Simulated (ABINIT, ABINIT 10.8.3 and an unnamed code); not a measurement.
**CaO (Lime): one GW calculation in two programs**

Wanted: a cross-check of GW on CaO (Lime) between programs and kinds of potentials.

Method: PBE and many-body steps on it, plane waves, in ABINIT 10.8.3 and the unnamed code.

### Step 1. Set-up

Symmetry: Fm-3m, No. 225, cubic system. The conventional cell has a = 4.813 Å, b = 4.813 Å, c = 4.813 Å, α = 90.00°, β = 90.00°, γ = 90.00°. Nearest to Ca lie 6 O at 2.41 Å. O has 6 Ca at 2.41 Å nearest. Farther neighbours and most contacts between anions are not listed.

As a file:

```cif
data_structure
_symmetry_space_group_name_H-M 'Fm-3m'
_symmetry_Int_Tables_number 225
_cell_length_a 4.8130
_cell_length_b 4.8130
_cell_length_c 4.8130
_cell_angle_alpha 90.000
_cell_angle_beta 90.000
_cell_angle_gamma 90.000
_cell_volume 111.49
loop_
_atom_site_label
_atom_site_type_symbol
_atom_site_symmetry_multiplicity
_atom_site_Wyckoff_symbol
_atom_site_fract_x
_atom_site_fract_y
_atom_site_fract_z
_atom_site_occupancy
Ca1 Ca 4 a 0.00000 0.00000 0.00000 1
O1 O 4 b 0.50000 0.00000 0.00000 1
```

The cell and positions come from the Crystallography Open Database and are kept as given unless a step says otherwise.

### Step 2. Empty states on the mesh, 6×6×6 mesh, 522 bands

This step: ABINIT 10.8.3; DFT, PBE, plane waves, norm-conserving pseudopotentials.

The sums over transitions need many empty states on a uniform mesh; this step solves for them.

Input file run.abi:

```
acell 3*1.0 Angstrom
rprim 
  -0.000000000000 2.406500000000 2.406500000000
  2.406500000000 -0.000000000000 2.406500000000
  2.406500000000 2.406500000000 -0.000000000000
ntypat 2
znucl 20 8
natom 2
typat 1 2
xred 
  0.000000000000 0.000000000000 0.000000000000
  0.500000000000 0.500000000000 0.500000000000
pp_dirpath "pseudos"
pseudos "Ca.upf, O.upf"
ecut 36
ngkpt 6 6 6
nshiftk 1
shiftk 0 0 0
kptopt 1
chksymbreak 0
irdden 1
istwfk *1
nband 522
prtvol 0
optdriver 6
gwr_task "HDIAGO"
paral_kgb 0
occopt 1
indata_prefix "in"
outdata_prefix "out"
tmpdata_prefix "tmp"
```

Run with:

```bash
OMP_NUM_THREADS=1 mpirun -n 8 abinit run.abi > log
```

What it wrote:

```text
.Version 10.8.3 of ABINIT. v10.8.2 released Aug 2026.

 Symmetries : space group Fm -3 m (#225); Bravais cF (face-center cubic)
[... echo of the input left out ...]
== DATASET  1 ==================================================================
-   mpi_nproc: 8, omp_nthreads: 1 (-1 if OMP is not activated)

--- !DatasetInfo
iteration_state: {dtset: 1, }
dimensions: {natom: 2, nkpt: 16, mband: 522, nsppol: 1, nspinor: 1, nspden: 1, mpw: 1964, }
cutoff_energies: {ecut:  36.0, pawecutdg:  -1.0, }
[...]
Indirect band gap semiconductor
 Fundamental gap:     3.662 (eV)
   VBM:     5.064 (eV) at k: [ 0.0000E+00,  0.0000E+00,  0.0000E+00]
   CBM:     8.727 (eV) at k: [ 5.0000E-01,  5.0000E-01,  0.0000E+00]
 Direct gap:         4.037 (eV) at k: [ 5.0000E-01,  5.0000E-01,  0.0000E+00]

== END DATASET(S) ==============================================================
================================================================================

 -outvars: echo values of variables after computation  --------
           etotal      0.0000000000E+00
            nband         522
             nkpt          16
          spgroup         225
 [... the other variables as echoed above ...]

 Calculation completed.
```

The job ended after 14 s (8 MPI ranks of Arm Neoverse V2, shared host; peak memory 2.2 GiB).

Numbers from this step:

| Property | Result |
| --- | --- |
| gap | 3.662 eV |
| k of the valence top | 0, 0, 0 |
| k of the conduction bottom | 0.5, 0.5, 0 |
| least direct gap | 4.037 eV |
| k points computed | 16 |
| lowest point of the top converged band, above the valence top | 375.0805 eV |

On this mesh the gap is 3.662 eV.

The density comes from a self-consistent run that is not shown.

### Step 3. Screening, 6×6×6 mesh, 214 bands, screening to 283 eV

The RPA dielectric matrix is built and inverted for each q.

This step: RPA screening on PBE, plane waves, norm-conserving pseudopotentials.

Edit run.abi of step 2 so:

```diff
@@ -20,10 +20,11 @@
 chksymbreak 0
-irdden 1
 istwfk *1
-nband 522
-prtvol 0
-optdriver 6
-gwr_task "HDIAGO"
-paral_kgb 0
 occopt 1
+irdwfk 1
+optdriver 3
+nband 214
+ecuteps 10.4
+inclvkb 2
+awtr 1
+symchi 1
 indata_prefix "in"
```

What it wrote:

```text
.Version 10.8.3 of ABINIT. v10.8.2 released Aug 2026.

 Symmetries : space group Fm -3 m (#225); Bravais cF (face-center cubic)
[... echo of the input left out ...]
== DATASET  1 ==================================================================
-   mpi_nproc: 8, omp_nthreads: 1 (-1 if OMP is not activated)

--- !DatasetInfo
iteration_state: {dtset: 1, }
dimensions: {natom: 2, nkpt: 16, mband: 214, nsppol: 1, nspinor: 1, nspden: 1, mpw: 1964, }
cutoff_energies: {ecut:  36.0, pawecutdg:  -1.0, }
electrons: {nelect:   1.60000000E+01, charge:   0.00000000E+00, occopt:   1.00000000E+00, tsmear:   1.00000000E-02, }

 SCREENING: Calculation of the susceptibility and dielectric matrices

 Based on a program developped by R.W. Godby, V. Olevano, G. Onida, and L. Reining.
 Incorporated in ABINIT by V. Olevano, G.-M. Rignanese, and M. Torrent.
.Using double precision arithmetic ; gwpc =  8

[... cell and pseudopotentials left out ...]
--------------------------------------------------------------------------------

 ==== K-mesh for the wavefunctions ====
 Number of points in the irreducible wedge :    16
[... list of points left out ...]
 Together with 48 symmetry operations and time-reversal symmetry
 yields   216 points in the full Brillouin Zone.

 ==== Q-mesh for the screening function ====
 Number of points in the irreducible wedge :    16
[... list of points left out ...]
 Together with 48 symmetry operations and time-reversal symmetry
 yields   216 points in the full Brillouin Zone.

 setmesh: FFT mesh size selected  =    27x   27x   27
          total number of points  =        19683

 vcoul_init : cutoff-mode = AUXILIARY_FUNCTION
 q-points for optical limit:   1
     1)      0.000010    0.000020    0.000030

- screening: taking advantage of time-reversal symmetry
- Maximum band index for partially occupied states nbvw = 8
- Remaining bands to be divided among processors   nbcw = 206
- Number of bands treated by each node ~25

 Number of electrons calculated from density =   16.0000; Expected =   16.0000
 average of density, n =  0.085062
 r_s =    1.4106
 omega_plasma =   28.1335 [eV]

 calculating chi0 at frequencies [eV] :
  1    0.000000E+00    0.000000E+00
  2    0.000000E+00    2.813348E+01

--------------------------------------------------------------------------------
  q-point number  1        q = ( 0.000000, 0.000000, 0.000000) [r.l.u.]
--------------------------------------------------------------------------------
[... chi0 elements left out ...]
 For q-point:  0.000010 0.000020 0.000030
  dielectric constant =   3.5653
  dielectric constant without local fields =   3.9236

  Average fulfillment of the sum rule on Im[epsilon] for q-point    1 :     85.49  [%]
[... wings left out ...]
  q-point number  2        q = ( 0.166667, 0.000000, 0.000000) [r.l.u.]
--------------------------------------------------------------------------------
[... chi0 elements left out ...]
  Average fulfillment of the sum rule on Im[epsilon] for q-point    2 :     89.19  [%]

 [... 14 further q-points ...]
```

Wall time 2 min (8 MPI ranks); peak memory 2.4 GiB.

This step gave:

```yaml
eps_infinity_with_local_fields_on_this_mesh_along_the_program_s_q_direction: 3.565
the_same_without_local_fields: 3.924
plasma_frequency: 28.13 eV
plane_waves_in_the_screening_matrix: 307
```

Local fields lower ε∞ by 9 %.

### Step 4. ABINIT, norm-conserving, Godby-Needs plasmon pole

The self-energy is evaluated for the states that the input lists, and the levels follow from it, in one-shot runs by the linearised quasiparticle equation.

This step: G0W0 on PBE, plane waves, norm-conserving pseudopotentials.

Edit run.abi of step 3 so:

```diff
@@ -23,8 +23,17 @@
 irdwfk 1
-optdriver 3
+optdriver 4
 nband 214
+gwcalctyp 0
+ecutsigx 36
+symsigma 1
+nkptgw 2
+kptgw 
+  0.0000000000 0.0000000000 0.0000000000
+  0.5000000000 0.5000000000 0.0000000000
+bdgw 
+  6 12
+  7 10
 ecuteps 10.4
-inclvkb 2
-awtr 1
-symchi 1
+irdscr 1
+ppmodel 1
 indata_prefix "in"
```

What it wrote:

```text
.Version 10.8.3 of ABINIT. v10.8.2 released Aug 2026.

 Symmetries : space group Fm -3 m (#225); Bravais cF (face-center cubic)
[... echo of the input left out ...]
== DATASET  1 ==================================================================
-   mpi_nproc: 8, omp_nthreads: 1 (-1 if OMP is not activated)

--- !DatasetInfo
iteration_state: {dtset: 1, }
dimensions: {natom: 2, nkpt: 16, mband: 214, nsppol: 1, nspinor: 1, nspden: 1, mpw: 1964, }
cutoff_energies: {ecut:  36.0, pawecutdg:  -1.0, }
electrons: {nelect:   1.60000000E+01, charge:   0.00000000E+00, occopt:   1.00000000E+00, tsmear:   1.00000000E-02, }

 SIGMA: Calculation of the GW corrections

 Based on a program developped by R.W. Godby, V. Olevano, G. Onida, and L. Reining.
 Incorporated in ABINIT by V. Olevano, G.-M. Rignanese, and M. Torrent.
.Using double precision arithmetic ; gwpc =  8

[... cell and pseudopotentials left out ...]
--------------------------------------------------------------------------------

 ==== K-mesh for the wavefunctions ====
 Number of points in the irreducible wedge :    16
[... list of points left out ...]
 Together with 48 symmetry operations and time-reversal symmetry
 yields   216 points in the full Brillouin Zone.

 ==== Q-mesh for screening function ====
 Number of points in the irreducible wedge :    16
[... list of points left out ...]
 Together with 48 symmetry operations and time-reversal symmetry
 yields   216 points in the full Brillouin Zone.

 vcoul_init : cutoff-mode = AUXILIARY_FUNCTION
 q-points for optical limit:   1
     1)      0.000010    0.000020    0.000030
 setmesh: FFT mesh size selected  =    36x   36x   36
          total number of points  =        46656

 Number of electrons calculated from density =   16.0000; Expected =   16.0000
 average of density, n =  0.085062
 r_s =    1.4106
 omega_plasma =   28.1335 [eV]

 === KS Band Gaps ===
  >>>> For spin  1
   Minimum direct gap =   4.0368 [eV], located at k-point      :   0.5000  0.5000  0.0000
   Fundamental gap    =   3.6624 [eV], Top of valence bands at :   0.0000  0.0000  0.0000
                                       Bottom of conduction at :   0.5000  0.5000  0.0000
 SIGMA fundamental parameters:
 PLASMON POLE MODEL  1
 number of plane-waves for SigmaX                 1917
 number of plane-waves for SigmaC and W            307
 number of plane-waves for wavefunctions          1917
 number of bands                                   214
 number of independent spin polarizations            1
 number of spinorial components                      1
 number of k-points in IBZ                          16
 number of q-points in IBZ                          16
 number of symmetry operations                      48
 number of k-points in BZ                          216
 number of q-points in BZ                          216
 number of frequencies for dSigma/dE                 9
 frequency step for dSigma/dE [eV]                0.25
 number of omega for Sigma on real axis              0
 max omega for Sigma on real axis  [eV]           0.00
 zcut for avoiding poles [eV]                     0.10

 EPSILON^-1 parameters (SCR file):
 dimension of the eps^-1 matrix on file            307
 dimension of the eps^-1 matrix used               307
 number of plane-waves for wavefunctions          1917
 number of bands                                   214
 number of q-points in IBZ                          16
 number of frequencies                               2
 number of real frequencies                          1
 number of imag frequencies                          1

 matrix elements of self-energy operator (all in [eV])

 Perturbative Calculation

--- !SelfEnergy_ee
iteration_state: {dtset: 1, }
kpoint     : [   0.000,    0.000,    0.000, ]
spin       : 1
KS_gap     :    4.714
QP_gap     :    6.276
Delta_QP_KS:    1.562
data: !SigmaeeData |
     Band     E0 <VxcDFT>   SigX SigC(E0)      Z dSigC/dE  Sig(E)    E-E0       E
        6   5.064 -19.387 -24.633   3.822   0.779  -0.284 -20.496  -1.109   3.956
        7   5.064 -19.387 -24.633   3.822   0.779  -0.284 -20.496  -1.109   3.956
        8   5.064 -19.387 -24.633   3.822   0.779  -0.284 -20.496  -1.109   3.956
        9   9.779 -10.893  -6.430  -3.925   0.844  -0.186 -10.440   0.453  10.232
       10  11.292 -13.900  -7.002  -4.844   0.841  -0.189 -12.172   1.728  13.020
       11  11.292 -13.900  -7.002  -4.844   0.841  -0.189 -12.172   1.728  13.020
       12  11.292 -13.900  -7.002  -4.844   0.841  -0.189 -12.172   1.728  13.020

--- !SelfEnergy_ee
iteration_state: {dtset: 1, }
kpoint     : [   0.500,    0.500,    0.000, ]
spin       : 1
KS_gap     :    4.037
QP_gap     :    6.346
Delta_QP_KS:    2.309
data: !SigmaeeData |
     Band     E0 <VxcDFT>   SigX SigC(E0)      Z dSigC/dE  Sig(E)    E-E0       E
        7   4.690 -18.916 -24.314   3.839   0.777  -0.287 -20.127  -1.211   3.479
        8   4.690 -18.916 -24.314   3.839   0.777  -0.287 -20.127  -1.211   3.479
        9   8.727 -11.430  -5.899  -4.239   0.850  -0.177 -10.332   1.097   9.824
       10  13.087 -16.112  -8.832  -4.977   0.832  -0.202 -14.195   1.917  15.004

== END DATASET(S) ==============================================================
================================================================================

 -outvars: echo values of variables after computation  --------
           etotal      0.0000000000E+00
            nband         214
             nkpt          16
          spgroup         225
 [... the other variables as echoed above ...]

 Calculation completed.
```

Run time: 25 s. Hardware: 8 MPI ranks; peak memory 2.6 GiB; 3.3 min of CPU time.

Numbers from this step:

- G0W0 gap on the points computed: 5.868 eV
- starting gap on the mesh: 3.662 eV
- k of the valence top: 0, 0, 0
- k of the conduction bottom: 0.5, 0.5, 0
- Z at the valence top: 0.779
- Z at the conduction bottom: 0.85
- least direct G0W0 gap on the computed points: 6.276 eV

The gap on the mesh goes from 3.66 eV to 5.87 eV, a correction of +2.21 eV.

[end of part 1 of 2]

[Paths, hosts, dates, memory and timing lines, banners, echoed tables and standing remarks are left out of the program output.]

[Logs are printed without paths, hosts, clocks, repeated set-up lines and the standing remarks that a program may print on its own settings, such as how far it seeks lower states.]

[Runs of the session that timed out or met a known fault of the program may be left out.]

[Hosts, paths, dates, database ids (printed as entryN), source tags and the programs' standing remarks are cut or masked in the printed files.]

[G0W0 gaps are taken among the corrected bands and points alone; a level outside them can change the order at an edge.]

[Where the unnamed code stands beside ABINIT at settings called matched, ABINIT's density can come from a denser mesh and the files from another edition; pairs whose starting gaps differed by over 0.03 eV were left out, so agreement reads better than it is.]
